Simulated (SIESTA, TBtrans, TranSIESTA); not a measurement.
# 4 layers of MgO(001) between Fe(100) leads: electron transport, part 2 of 3

The experiment to be met: epitaxial Fe/MgO/Fe(001) junctions reach 405 % at room temperature with 1.50 nm of MgO and 914 % at 3 K with 2.18 nm (Exceeding 400% tunnel magnetoresistance at room temperature in epitaxial Fe/MgO/Fe(001) junctions (2021), arXiv 2011.08739). Aim: the magnetoresistance of 4 layers of MgO(001) between Fe(100) leads. The current runs along the third cell vector; the first and last atoms are layers of the leads.

SIESTA 5.4.2, TranSIESTA 5.4.2 and TBtrans 5.4.2; PBE, numerical atomic orbitals (SZP), PseudoDojo norm-conserving files converted to PSML; Green functions with half-infinite leads (the session's first sound run).

So far, conductance (G₀): step 4 (transmission at zero bias, case parallel) 0.00393.

**7. The open system under bias, case parallel, bias 0.5 V**

This step: PBE, numerical atomic orbitals (SZP), PseudoDojo norm-conserving files converted to PSML; open system by non-equilibrium Green functions (TranSIESTA 5.4.2).

Moments parallel. The bias moves on to 0.5 V from the last converged density.

DEV.fdf reads:

```
SystemLabel DEV
NumberOfAtoms 24
NumberOfSpecies 3
%block ChemicalSpeciesLabel
  1 26 Fe
  2 8 O
  3 12 Mg
%endblock ChemicalSpeciesLabel
LatticeConstant 1.0 Ang
%block LatticeVectors
  2.830000 0.000000 0.000000
  0.000000 2.830000 0.000000
  0.000000 0.000000 31.845000
%endblock LatticeVectors
AtomicCoordinatesFormat Ang
%block AtomicCoordinatesAndAtomicSpecies
  0.000000 0.000000 0.707500 1
  1.415000 1.415000 2.122500 1
  0.000000 0.000000 3.537500 1
  1.415000 1.415000 4.952500 1
  0.000000 0.000000 6.367500 1
  1.415000 1.415000 7.782500 1
  0.000000 0.000000 9.197500 1
  1.415000 1.415000 10.612500 1
  1.415000 1.415000 12.772500 2
  0.000000 0.000000 12.772500 3
  0.000000 0.000000 14.872500 2
  1.415000 1.415000 14.872500 3
  1.415000 1.415000 16.972500 2
  0.000000 0.000000 16.972500 3
  0.000000 0.000000 19.072500 2
  1.415000 1.415000 19.072500 3
  0.000000 0.000000 21.232500 1
  1.415000 1.415000 22.647500 1
  0.000000 0.000000 24.062500 1
  1.415000 1.415000 25.477500 1
  0.000000 0.000000 26.892500 1
  1.415000 1.415000 28.307500 1
  0.000000 0.000000 29.722500 1
  1.415000 1.415000 31.137500 1
%endblock AtomicCoordinatesAndAtomicSpecies
%block DM.InitSpin
  1 2.50
  2 2.50
  3 2.50
  4 2.50
  5 2.50
  6 2.50
  7 2.50
  8 2.50
  17 2.50
  18 2.50
  19 2.50
  20 2.50
  21 2.50
  22 2.50
  23 2.50
  24 2.50
%endblock DM.InitSpin
XC.Functional GGA
XC.Authors PBE
PAO.BasisSize SZP
PAO.EnergyShift 0.01 Ry
PAO.SplitNorm 0.15
Mesh.Cutoff 300 Ry
ElectronicTemperature 300 K
Spin polarized
MaxSCFIterations 120
SCF.MustConverge true
SCF.DM.Tolerance 0.002
SCF.H.Tolerance 0.03 eV
TS.SCF.DM.Tolerance 0.0001
TS.SCF.H.Tolerance 3.675e-04 Ry
SCF.Mixer.Method Pulay
SCF.Mixer.Weight 0.05
SCF.Mixer.History 4
WriteMullikenPop 1
%block kgrid.MonkhorstPack
  10 0 0 0.0
  0 10 0 0.0
  0 0 2 0.0
%endblock kgrid.MonkhorstPack
%block TS.Elecs
  Left
  Right
%endblock TS.Elecs
%block TS.Elec.Left
  HS ELEC.TSHS
  DM-init bulk
  chemical-potential Left
  semi-inf-direction -A3
  electrode-position 1
  bulk true
  Eta 0.0001 eV
  Out-of-core true
  tbt.Out-of-core false
%endblock TS.Elec.Left
%block TS.Elec.Right
  HS ELEC.TSHS
  DM-init bulk
  chemical-potential Right
  semi-inf-direction +A3
  electrode-position end -1
  bulk true
  Eta 0.0001 eV
  Out-of-core true
  tbt.Out-of-core false
%endblock TS.Elec.Right
%block TS.ChemPots
  Left
  Right
%endblock TS.ChemPots
%block TS.ChemPot.Left
  mu V/2
  contour.eq
    begin
      C-Left
      T-Left
    end
%endblock TS.ChemPot.Left
%block TS.Contour.C-Left
  part circle
  from -110.0 eV + V/2 to -10 kT + V/2
  points 40
  method g-legendre
%endblock TS.Contour.C-Left
%block TS.Contour.T-Left
  part tail
  from prev to inf
  points 10
  method g-fermi
%endblock TS.Contour.T-Left
%block TS.ChemPot.Right
  mu -V/2
  contour.eq
    begin
      C-Right
      T-Right
    end
%endblock TS.ChemPot.Right
%block TS.Contour.C-Right
  part circle
  from -110.0 eV - V/2 to -10 kT - V/2
  points 40
  method g-legendre
%endblock TS.Contour.C-Right
%block TS.Contour.T-Right
  part tail
  from prev to inf
  points 10
  method g-fermi
%endblock TS.Contour.T-Right
TS.Elecs.Neglect.Principal true
TS.Contours.Eq.Pole 2.5 eV
%block TS.Contours.nEq
  neq
%endblock TS.Contours.nEq
%block TS.Contour.nEq.neq
  part line
  from -|V|/2 - 5 kT to |V|/2 + 5 kT
  delta 0.02 eV
  method mid-rule
%endblock TS.Contour.nEq.neq
Diag.ParallelOverK true
SaveElectrostaticPotential true
DM.UseSaveDM true
SolutionMethod transiesta
TS.Voltage 0.5 eV
TS.SCF.dQ.Converge false
TS.Contours.nEq.Eta 0.005 eV
```

Command:

```
$ OMP_NUM_THREADS=1 mpirun -n 4 siesta DEV.fdf > parallel.scf0.5.out
```

Wall time 31 min (4 MPI ranks of Arm Neoverse V1, shared host); peak memory 0.91 GiB.

Electrostatic, planar mean. The potential energy less that at 0 V, bias 0.5 V by z:

z (Å), potential energy less that at 0 V, bias 0.5 V (eV) and a bar from the least value:
```
        0      0.250 ##############################
        1      0.250 ##############################
        2      0.250 ##############################
        3      0.250 ##############################
        4      0.250 ##############################
        5      0.250 ##############################
        6      0.250 ##############################
        7      0.250 ##############################
        8      0.250 ##############################
        9      0.250 ##############################
       10      0.252 ##############################
       11      0.253 ##############################
       12      0.214 ############################
       13      0.174 #########################
       14      0.111 ######################
       15      0.053 ##################
       16     -0.012 ##############
       17     -0.064 ###########
       18     -0.117 ########
       19     -0.181 ####
       20     -0.227 ##
       21     -0.255 
       22     -0.252 
       23     -0.252 
       24     -0.252 
       25     -0.251 
       26     -0.251 
       27     -0.251 
       28     -0.251 
       29     -0.251 
       30     -0.251 
       31     -0.251
```

The open region is not held to a fixed charge; it ends 7.3e-4 electron over neutrality, which is small. Between means over 1.5 Å inside either lead (below z = 10.6 and above 21.2 Å) the potential energy changes by 101 % of the bias.

**8. Transmission and current under bias, case parallel, bias 0.5 V**

This step: PBE, numerical atomic orbitals (SZP), PseudoDojo norm-conserving files converted to PSML; open system by non-equilibrium Green functions (TBtrans 5.4.2).

TBT.fdf reads:

```
TS.Voltage 0.5 eV
%block TBT.k
  18 0 0 0.0
  0 18 0 0.0
  0 0 1 0.0
%endblock TBT.k
%block TBT.Contour.line
  from -1.02 eV to 1.02 eV
  delta 0.04 eV
  method mid-rule
%endblock TBT.Contour.line
TBT.T.Bulk true
TBT.DOS.Gf true
TBT.T.Eig 0
TBT.Elecs.Eta 0.0001 eV
%include DEV.fdf
```

Command:

```
$ OMP_NUM_THREADS=1 mpirun -n 4 tbtrans TBT.fdf > parallel.tbt0.5.out
```

The job ended after 3.5 min (4 MPI ranks; peak memory 0.27 GiB).

Each spin; bias 0.5 V. Transmission against energy, zero at the mean Fermi level:

```csv
energy (eV),up,down
-1.000,0.00113,2.2e-4
-0.960,0.0142,2.0e-4
-0.920,0.00106,1.6e-4
-0.880,0.00184,1.6e-4
-0.800,0.00239,1.2e-4
-0.720,0.00258,9.5e-5
-0.640,0.00281,6.2e-5
-0.600,0.00294,5.2e-5
-0.520,0.00323,5.2e-5
-0.440,0.00351,5.4e-5
-0.360,0.00380,7.6e-5
-0.320,0.00393,1.0e-4
-0.240,0.00420,1.5e-4
-0.160,0.00451,3.5e-5
-0.120,0.00459,3.5e-5
-0.040,0.00484,2.9e-5
0.000,0.00497,2.2e-5
0.040,0.00510,1.7e-5
0.120,0.00536,1.8e-4
0.160,0.00549,1.7e-5
0.240,0.00575,2.2e-5
0.320,0.00603,1.4e-4
0.360,0.00617,2.6e-5
0.440,0.00645,3.3e-5
0.520,0.00675,4.0e-5
0.600,0.00706,5.0e-5
0.640,0.00722,5.6e-5
0.720,0.00754,6.7e-5
0.800,0.00788,1.2e-4
0.880,0.00823,1.9e-4
0.920,0.00841,2.4e-4
1.000,0.00879,4.5e-4
```

The current is 97.3 nA for both spins, so I/V is 0.00251 G0. TBtrans prints each spin apart. By hand: Landauer's sum over the window from -0.25 to 0.25 eV: T (mean of the spins) at five even points is 0.00216, 0.00231, 0.00249, 0.00276, 0.00291, Simpson's rule gives a mean of 0.00253, and I ≈ 77.48 µS × 0.00253 × 0.5 V = 97.9 nA, with sharp Fermi edges.

**9. Current against voltage, case parallel**

This step: PBE, numerical atomic orbitals (SZP), PseudoDojo norm-conserving files converted to PSML; open system by non-equilibrium Green functions (SIESTA post-processed).

The currents of all voltages are gathered, beside the estimate that a fixed zero-bias T(E) would give.

Current through one cell, both spins against bias:

```csv
bias (V),self-consistent (nA),from the zero-bias transmission (nA)
0.000,0,0
0.250,49.2,73.9
0.500,97.3,127
```

**10. The second electrode, moments turned, case antiparallel**

This step: PBE, numerical atomic orbitals (SZP), PseudoDojo norm-conserving files converted to PSML; periodic bulk run (SIESTA 5.4.2).

System of this step: principal layer of the right lead, moments turned. It takes space group Im-3m (No. 229, cubic). Conventional cell: a = 2.830 Å, b = 2.830 Å, c = 2.830 Å, α = 90.00°, β = 90.00°, γ = 90.00°. Fe has 8 Fe at 2.45 Å nearest.

With opposed moments the two leads differ, so the upper one needs an electrode run of its own, started with the moments turned.

ELECR.fdf reads:

```
SystemLabel ELECR
NumberOfAtoms 6
NumberOfSpecies 3
%block ChemicalSpeciesLabel
  1 26 Fe
  2 8 O
  3 12 Mg
%endblock ChemicalSpeciesLabel
LatticeConstant 1.0 Ang
%block LatticeVectors
  2.830000 0.000000 0.000000
  0.000000 2.830000 0.000000
  0.000000 0.000000 8.490000
%endblock LatticeVectors
AtomicCoordinatesFormat Ang
%block AtomicCoordinatesAndAtomicSpecies
  0.000000 0.000000 0.707500 1
  1.415000 1.415000 2.122500 1
  0.000000 0.000000 3.537500 1
  1.415000 1.415000 4.952500 1
  0.000000 0.000000 6.367500 1
  1.415000 1.415000 7.782500 1
%endblock AtomicCoordinatesAndAtomicSpecies
%block DM.InitSpin
  1 -2.50
  2 -2.50
  3 -2.50
  4 -2.50
  5 -2.50
  6 -2.50
%endblock DM.InitSpin
XC.Functional GGA
XC.Authors PBE
PAO.BasisSize SZP
PAO.EnergyShift 0.01 Ry
PAO.SplitNorm 0.15
Mesh.Cutoff 300 Ry
ElectronicTemperature 300 K
Spin polarized
MaxSCFIterations 200
SCF.MustConverge true
SCF.DM.Tolerance 0.0001
SCF.H.Tolerance 0.001 eV
SCF.Mixer.Method Pulay
SCF.Mixer.Weight 0.05
SCF.Mixer.History 10
WriteMullikenPop 1
%block kgrid.MonkhorstPack
  10 0 0 0.0
  0 10 0 0.0
  0 0 12 0.0
%endblock kgrid.MonkhorstPack
Diag.ParallelOverK true
TS.HS.Save true
TS.DE.Save true
```

Command:

```
$ OMP_NUM_THREADS=1 mpirun -n 4 siesta ELECR.fdf > antiparallel.lead2.out
```

Wall time 35 s (4 MPI ranks); peak memory 0.73 GiB.

This step gave:

```
orbitals : 78
```

Mulliken moment by atom:

```csv
atom,Mulliken moment (μB)
Fe1,-2.14
Fe2,-2.14
Fe3,-2.14
Fe4,-2.14
Fe5,-2.14
Fe6,-2.14
```

**11. Self-consistent junction, 0 V, case antiparallel**

This step: PBE, numerical atomic orbitals (SZP), PseudoDojo norm-conserving files converted to PSML; open system by non-equilibrium Green functions (TranSIESTA 5.4.2).

System of this step: 4 layers of MgO(001) between Fe(100) leads, antiparallel. The cell holds 24 atoms: 16 Fe, 4 O and 4 Mg. Cell: a = 2.830 Å, b = 2.830 Å, c = 31.845 Å, α = 90.0°, β = 90.0°, γ = 90.0°. Regions: left electrode layer, 6 atoms (6 Fe); scattering region, 12 atoms (4 Fe, 4 O and 4 Mg); right electrode layer, 6 atoms (6 Fe). The structure's axis is c.

Changed here: antiparallel.

DEV.fdf, as its differences from that of step 7:

```diff
@@ -50,10 +50,10 @@
   8 2.50
-  17 2.50
-  18 2.50
-  19 2.50
-  20 2.50
-  21 2.50
-  22 2.50
-  23 2.50
-  24 2.50
+  17 -2.50
+  18 -2.50
+  19 -2.50
+  20 -2.50
+  21 -2.50
+  22 -2.50
+  23 -2.50
+  24 -2.50
 %endblock DM.InitSpin
@@ -67,3 +67,3 @@
 Spin polarized
-MaxSCFIterations 120
+MaxSCFIterations 200
 SCF.MustConverge true
@@ -72,6 +72,6 @@
 TS.SCF.DM.Tolerance 0.0001
-TS.SCF.H.Tolerance 3.675e-04 Ry
+TS.SCF.H.Tolerance 2.205e-04 Ry
 SCF.Mixer.Method Pulay
 SCF.Mixer.Weight 0.05
-SCF.Mixer.History 4
+SCF.Mixer.History 10
 WriteMullikenPop 1
@@ -98,3 +98,3 @@
 %block TS.Elec.Right
-  HS ELEC.TSHS
+  HS ELECR.TSHS
   DM-init bulk
@@ -167,3 +167,3 @@
 SolutionMethod transiesta
-TS.Voltage 0.5 eV
+TS.Voltage 0 eV
 TS.SCF.dQ.Converge false
```

Command:

```
$ OMP_NUM_THREADS=1 mpirun -n 4 siesta DEV.fdf > antiparallel.scf0.out
```

Run time: 11 min. Hardware: 4 MPI ranks; peak memory 1 GiB.

Numbers from this step:

- orbitals: 276
- excess charge of the open region: 0.025 e

Mulliken moment by atom:

```csv
atom,Mulliken moment (μB)
Fe1,2.14
Fe2,2.14
Fe3,2.14
Fe4,2.14
Fe5,2.16
Fe6,2.20
Fe7,2.55
Fe8,3.07
O9,0.04
Mg10,-0.08
O11,0.00
Mg12,0.01
O13,0.00
Mg14,-0.01
O15,-0.04
Mg16,0.08
Fe17,-3.07
Fe18,-2.55
Fe19,-2.20
Fe20,-2.16
Fe21,-2.14
Fe22,-2.14
Fe23,-2.14
Fe24,-2.14
```

The open region is not held to a fixed charge; it ends 0.025 electron over neutrality, which is small. The largest force on an atom between the electrode layers and over 3 Å from them is 1.4 eV/Å, so this geometry lies well off its minimum at this level.

**12. Transmission at zero bias, case antiparallel**

This step: PBE, numerical atomic orbitals (SZP), PseudoDojo norm-conserving files converted to PSML; open system by non-equilibrium Green functions (TBtrans 5.4.2).

TBT.fdf, as its differences from that of step 8:

```diff
@@ -1,2 +1,2 @@
-TS.Voltage 0.5 eV
+TS.Voltage 0 eV
 %block TBT.k
```

Command:

```
$ OMP_NUM_THREADS=1 mpirun -n 4 tbtrans TBT.fdf > antiparallel.tbt0.out
```

The job ended after 3.7 min (4 MPI ranks; peak memory 0.27 GiB).

This step gave:

```
transmission of spin up   : 9.93e-5
transmission of spin down : 9.94e-5
conductance               : 1.03e-4 G₀
conductance per area      : 9.92e10 S/m²
```

Each spin. The transmission by energy, zero at the Fermi level:

```csv
energy (eV),up,down
-1.000,1.3e-4,1.3e-4
-0.960,9.7e-5,9.7e-5
-0.880,7.8e-5,7.8e-5
-0.840,8.1e-5,8.1e-5
-0.800,5.8e-5,5.8e-5
-0.720,5.8e-5,5.8e-5
-0.680,6.1e-5,6.1e-5
-0.640,6.0e-5,6.0e-5
-0.560,6.5e-5,6.5e-5
-0.520,6.9e-5,6.9e-5
-0.440,6.9e-5,6.9e-5
-0.400,7.5e-5,7.5e-5
-0.360,8.8e-5,8.8e-5
-0.280,7.4e-5,7.4e-5
-0.240,6.0e-5,6.0e-5
-0.200,5.0e-5,5.0e-5
-0.120,4.4e-5,4.4e-5
-0.080,5.5e-5,5.5e-5
-0.040,8.2e-5,8.2e-5
0.000,9.9e-5,9.9e-5
0.040,1.3e-4,1.3e-4
0.080,9.8e-5,9.8e-5
0.120,1.0e-4,1.0e-4
0.160,0.00223,0.00259
0.200,1.3e-4,1.3e-4
0.240,1.6e-4,1.6e-4
0.280,1.8e-4,1.8e-4
0.360,2.3e-4,2.3e-4
0.400,2.5e-4,2.5e-4
0.440,2.8e-4,2.8e-4
0.520,4.0e-4,4.0e-4
0.560,5.0e-4,5.0e-4
0.640,6.4e-4,6.4e-4
0.680,7.0e-4,7.0e-4
0.720,7.6e-4,7.6e-4
0.800,0.00103,0.00103
0.840,0.00113,0.00113
0.880,0.00122,0.00122
0.960,0.00145,0.00145
1.000,0.00159,0.00159
```

The conductance is 1.0e-4 G0, 0.026 times that of the case parallel. Per area that is a resistance of 10.1 Ω µm².

**13. The open system under bias, case antiparallel, bias 0.25 V**

This step: PBE, numerical atomic orbitals (SZP), PseudoDojo norm-conserving files converted to PSML; open system by non-equilibrium Green functions (TranSIESTA 5.4.2).

Moments antiparallel. At this level the bias starts from its own zero-bias density: 0.25 V.

DEV.fdf, as its differences from that of step 11:

```diff
@@ -67,3 +67,3 @@
 Spin polarized
-MaxSCFIterations 200
+MaxSCFIterations 120
 SCF.MustConverge true
@@ -72,6 +72,6 @@
 TS.SCF.DM.Tolerance 0.0001
-TS.SCF.H.Tolerance 2.205e-04 Ry
+TS.SCF.H.Tolerance 3.675e-04 Ry
 SCF.Mixer.Method Pulay
 SCF.Mixer.Weight 0.05
-SCF.Mixer.History 10
+SCF.Mixer.History 4
 WriteMullikenPop 1
@@ -167,3 +167,3 @@
 SolutionMethod transiesta
-TS.Voltage 0 eV
+TS.Voltage 0.25 eV
 TS.SCF.dQ.Converge false
```

Command:

```
$ OMP_NUM_THREADS=1 mpirun -n 4 siesta DEV.fdf > antiparallel.scf0.25.out
```

It took 35 min on 4 MPI ranks; peak memory 0.91 GiB.

Electrostatic, planar mean. The potential energy less that at 0 V, bias 0.25 V by z:

```csv
z (Å),"potential energy less that at 0 V, bias 0.25 V (eV)"
0,0.125
2,0.125
4,0.125
6,0.125
8,0.125
10,0.126
12,0.108
14,0.0579
16,-8.6e-4
18,-0.0550
20,-0.109
22,-0.124
24,-0.123
26,-0.125
28,-0.125
30,-0.126
```

The open region is not held to a fixed charge; it ends 0.025 electron over neutrality, which is small. Between means over 1.5 Å inside either lead (below z = 10.6 and above 21.2 Å) the potential energy changes by 99.6 % of the bias.

**14. Transmission and current under bias, case antiparallel, bias 0.25 V**

This step: PBE, numerical atomic orbitals (SZP), PseudoDojo norm-conserving files converted to PSML; open system by non-equilibrium Green functions (TBtrans 5.4.2).

TBT.fdf, as its differences from that of step 12:

```diff
@@ -1,2 +1,2 @@
-TS.Voltage 0 eV
+TS.Voltage 0.25 eV
 %block TBT.k
```

Command:

```
$ OMP_NUM_THREADS=1 mpirun -n 4 tbtrans TBT.fdf > antiparallel.tbt0.25.out
```

Run time: 3.7 min. Hardware: 4 MPI ranks; peak memory 0.27 GiB.

Each spin; bias 0.25 V. Table of transmission by energy, zero at the mean Fermi level:

```csv
energy (eV),up,down
-1.000,2.2e-4,9.2e-5
-0.920,9.8e-5,7.2e-5
-0.800,5.8e-5,5.4e-5
-0.720,5.8e-5,4.8e-5
-0.600,7.8e-5,5.5e-5
-0.520,7.5e-5,5.8e-5
-0.440,7.6e-5,6.1e-5
-0.320,4.6e-5,6.9e-5
-0.240,4.5e-5,9.2e-5
-0.160,9.0e-5,8.3e-5
-0.040,8.2e-5,4.5e-5
0.000,9.6e-5,4.5e-5
0.040,1.1e-4,5.6e-5
0.160,1.7e-4,1.5e-4
0.240,2.1e-4,1.1e-4
0.320,2.6e-4,1.4e-4
0.440,4.6e-4,2.2e-4
0.520,5.7e-4,2.8e-4
0.600,6.8e-4,3.3e-4
0.720,9.9e-4,6.3e-4
0.800,0.00115,7.7e-4
0.920,0.00148,0.00116
1.000,0.00195,0.00138
```

The current is 1.76 nA for both spins, so I/V is 9.1e-5 G0. TBtrans prints each spin apart. By hand: Landauer's sum over the window from -0.125 to 0.125 eV: T (mean of the spins) at five even points is 8.4e-5, 8.4e-5, 7.1e-5, 9.3e-5, 1.3e-4, Simpson's rule gives a mean of 8.8e-5, and I ≈ 77.48 µS × 8.8e-5 × 0.25 V = 1.71 nA, with sharp Fermi edges.

**15. Self-consistent junction under bias, case antiparallel, bias 0.5 V**

This step: PBE, numerical atomic orbitals (SZP), PseudoDojo norm-conserving files converted to PSML; open system by non-equilibrium Green functions (TranSIESTA 5.4.2).

Moments antiparallel. The bias moves on to 0.5 V from the last converged density.

DEV.fdf, as its differences from that of step 13:

```diff
@@ -167,3 +167,3 @@
 SolutionMethod transiesta
-TS.Voltage 0.25 eV
+TS.Voltage 0.5 eV
 TS.SCF.dQ.Converge false
```

Command:

```
$ OMP_NUM_THREADS=1 mpirun -n 4 siesta DEV.fdf > antiparallel.scf0.5.out
```

It took 30 min on 4 MPI ranks; peak memory 0.91 GiB.

(Continued in part 3 of 3.)

[Logs are printed without paths, hosts, clocks, repeated set-up lines and the standing remarks that a program may print on its own settings, such as how far it seeks lower states.]

[Hosts, paths, dates, database ids (printed as entryN), source tags and the programs' standing remarks are cut or masked in the printed files.]
